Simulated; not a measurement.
# The substitutional impurity Sr_Si in Si3N4 (P6_3/m) at charge −2, part 2 of 2

Wanted: the geometry of Sr_Si at charge −2 in Si3N4 (P6_3/m), and the states that it brings. We take a cell of 126 host atoms with 1 Si taken out and 1 Sr put in.

Plane-wave PAW DFT, PBEsol; relaxation and single points of a defect supercell at fixed charge in a uniform background.

So far: Starting point; Relaxation, PBEsol.

## 3. Single point

Level of this step: plane-wave PAW DFT, PBEsol; single point of a charged defect supercell on the structure relaxed with PBEsol; PAW set soft_1.

Defect states can disperse in a cell of this size, so the energy is taken again at a 2×2×2 shifted mesh, on the relaxed structure. This run also reports how far each state near the gap is spread.

The sampling is now a 2×2×2 shifted mesh.

File qm2.point/input.yaml:

```yaml
crystal:
  checkpoint: "../qm2.relax.run"
  host: checkpoint
total_charge: -2
basis:
  ecutwfc: 420
  xc_grid: 2
hamiltonian:
  xc: pbesol
  pseudopotentials: { kind: paw, paw: { folder: soft_1 }, xc_functional: pbe }
kpoints:
  mp_grid: { grid: [2, 2, 2], shift: [0.5, 0.5, 0.5] }
scf:
  occupations: { method: fermi_dirac, width: 0.01 }
  max_iter: 100
output:
  forces: true
  eigenvalues: true
  charged_corrections:
    epsilon: [4.29, 4.29, 4.37]
    static_epsilon: [8.29, 8.29, 8.25]
    defect_position: [0.352834, 0.473222, 0.583333]
  eigenstates: { localisation: true }
  populations: true
checkpoint:
  read: "../qm2.relax.run"
  write: "../qm2.point.run"
  compress: false
  write_wavefunctions: false
  write_every: 100000
```

On the command line:

```
$ dft run input.yaml --threads 4 --pin off --max-ram 15073MiB --backend cpu --events-out ev --progress --plain --runs-dir out
```

Numbers of over 12 decimals in the logs are rounded to 6 here.

Log:

```text
[...]
crystal.checkpoint: the structure is that of <dir>, a `relax` run, at its step 14: its result, under pbesol at a charge of -2 e; 126 atoms read, 0 with a starting moment; crystal.structure_sha256 for this input is
[...]
Crystal: 126 atoms, lattice volume = 1318.628 Å³
Basis set: ecut = 420 eV, 25805 PW (Γ), exchange–correlation on 180×180×120 points (8 copies of the dense FFT grid, shifted against one another)
Bands: 418, of which v1, the nominal top of the filled ones, is band 292 counted from 1 (291 counted from 0)
Symmetry: 1 space group operations
[...]
k-points: 4 of 8 (time reversal used)
[...]
SCF iter   4: F=-63809.887768 eV  HF=-63809.887768 eV  |F-HF|=2.07e-8  |Δ(HF+E_count)|=   3.95e-8  Δρ=1.19e-6  dr2=2.78e-8  ethr=1.71e-11  ⟨swp⟩=9.5  Hψ=7443  notcnv=0
SCF 1 converged in 4 iterations: F = -63809.887768 eV  dr2 = 2.78e-8
[...]
SCF converged after 4 iterations
Free energy (F): -63809.887768 eV
[...]
Internal energy: -63809.887768 eV  (E = F + TS)
E sigma→0 (E₀):  -63809.887768 eV
Fermi energy:    10.662971 eV
[...]
--- Forces (eV/Å), atoms counted from 1 ---
  atom   1  Si    -0.00025666    -0.00119452     0.00182700
  atom   2  Si     0.00183680     0.00251676     0.00283545
  [... 41 atoms left out ...]
  atom  44  Sr     0.00045208     0.00174876     0.00131719
  [... 4 atoms left out ...]
  atom  49  Si     0.00166051     0.00200813     0.00044798
  [... 12 atoms left out ...]
  atom  62  N     -0.00243031    -0.00429271     0.00136444
  [... 4 atoms left out ...]
  atom  67  N     -0.00220534    -0.00430151    -0.00159721
  [... 3 atoms left out ...]
  atom  71  N     -0.00323725    -0.00322701    -0.00189857
  [... 11 atoms left out ...]
  atom  83  N      0.00047768    -0.00054248     0.00180511
  [... 2 atoms left out ...]
  atom  86  Si     0.00128463     0.00149895    -0.00308942
  [... 4 atoms left out ...]
  atom  91  Si     0.00069877     0.00302708     0.00026261
  [... 21 atoms left out ...]
  atom 113  N     -0.00001546    -0.00332409    -0.00002398
  [... 13 atoms left out ...]
  max |Σ_I F_I| component: 1.36e-5 eV/Å
[...]
F Makov-Payne    = n/a  (the rows are of the electrons' constant alone; dft place-levels tells what screens the charge)
[...]
--- Band table (eV) ---
[...]
[... further k-points left out ...]
--- Löwdin populations: 126 sites ---
  site symbol       q [e]
     0     Si      2.6508
     1     Si      2.7061
  [... 41 atoms left out ...]
    43     Sr      8.1563
  [... 4 atoms left out ...]
    48     Si      2.6772
  [... 12 atoms left out ...]
    61      N      6.0940
  [... 4 atoms left out ...]
    66      N      6.0971
  [... 3 atoms left out ...]
    70      N      6.1007
  [... 11 atoms left out ...]
    82      N      5.9147
  [... 2 atoms left out ...]
    85     Si      2.7061
  [... 4 atoms left out ...]
    90     Si      2.6771
  [... 21 atoms left out ...]
   112      N      6.1007
  [... 13 atoms left out ...]
  spilling = 0.014556 (of n_electrons = 584.000000)
```

Run time: 3.9 min. Hardware: 4 threads of Arm Neoverse V1, shared host; peak memory 9 GiB; 15 min of CPU time.

Under PBEsol at a 2×2×2 shifted mesh the largest force component on this structure is 0.01 eV/Å.

From eigenstates.tsv, first k-point; energies on the run's zero. The participation number counts the atoms that a state is spread over, of 126; bands count from 0.

```tsv
spin	band	energy (eV)	occupation	participation	largest share on	share
both	286	7.963	2.00	17.9	N71	0.16
both	287	8.006	2.00	29.2	N71	0.10
both	288	8.163	2.00	15.4	N71	0.14
both	289	8.278	2.00	11.6	N67	0.24
both	290	8.428	2.00	7.4	N62	0.31
both	291	8.662	2.00	5.7	N62	0.38
both	292	12.662	0.00	93.3	Si46	0.02
both	293	12.727	0.00	82.3	Si56	0.03
both	294	12.845	0.00	100.4	Si13	0.03
both	295	12.875	0.00	78.5	Si56	0.03
both	296	12.920	0.00	87.5	Si4	0.02
```

Under PBEsol at the first k-point of a 2×2×2 shifted mesh, the highest filled state is spread over 6 of 126 atoms, and the lowest empty one, 4.00 eV above it, is spread over 93 of 126 atoms.

Löwdin populations of the atoms near the centre, and their excess over far atoms of the same element, which can also hold differences between inequivalent host sites (the log counts sites from 0):

```tsv
atom	distance from the centre (Å)	electrons	excess
Sr44	0.26	8.156	-
N67	2.06	6.097	0.184
N71	2.15	6.101	0.187
N113	2.15	6.101	0.187
N62	2.49	6.094	0.181
Si2	2.93	2.706	0.055
Si86	2.94	2.706	0.055
N83	3.02	5.915	0.001
```

From the caveats of place-levels on the PBEsol run of this state at a 2×2×2 shifted mesh, each cut to its opening words:

- charge −2: it parts from the run at its places by a charge that spreads by about 3.2 Å along one vector (2 Å or more is wide), by its potential at epsilon [4.29, 4.29, [...]

## 4. What came out

```yaml
charge: −2
total_moment: none, the run has no spin polarisation
energy_gained_in_the_first_finished_relaxation_of_this_state_as_set_up: 20.01 eV, from the randomly displaced start
largest_displacement_from_the_ideal_sites: 0.76 Å
neighbours_of_sr44: N 2.21, N 2.21, N 2.22, N 2.24, N 2.85, Si 2.95, Si 2.95, Si 2.95 Å
move_of_sr44_off_its_site: 0.26 Å
highest_filled_state_at_the_first_k_point: spread over 6 of 126 atoms
lowest_empty_state_at_the_first_k_point: 4.00 eV above it, spread over 93 of 126 atoms
```

**Reading.** At charge −2 the cell relaxes by 20.01 eV from its start (a figure that depends in part on that start) in its first finished relaxation; after the last one (PBEsol) atoms stand up to 0.76 Å from the ideal sites; at the first k-point the highest filled state is spread over 6 of 126 atoms and the lowest empty one lies 4.00 eV above it. place-levels (PBEsol) holds charge −2 at 0 μB, and puts (−1/−2) at 1.00 eV above the valence top, with a gap of 4.19 eV. The energy fell by 20.007 eV from the randomly displaced start; against the sites as typed, N62 ends farthest off, by 0.76 Å, once the mean shift is taken out. Against a neutral run at the same places, place-levels reads the difference in charge as wide (3.18 Å where it is widest against the cell, wide from 1.98 Å); the carrier so read can be that of either run. Limits: the images are only 8.7 Å apart; PBEsol makes the gap too small and tends to spread out bound carriers.

[Logs are printed without paths, hosts, clocks, repeated set-up lines and the standing remarks that a program may print on its own settings, such as how far it seeks lower states.]

[Hosts, paths, dates, database ids (printed as entryN), source tags and the programs' standing remarks are cut or masked in the printed files.]

[A defect's name tells the site on which it was built; relaxed atoms can leave that site.]

[For some hosts the program warned that the k-mesh of the response run may be too coarse for force constants and the static dielectric constant; such warnings are not shown here.]
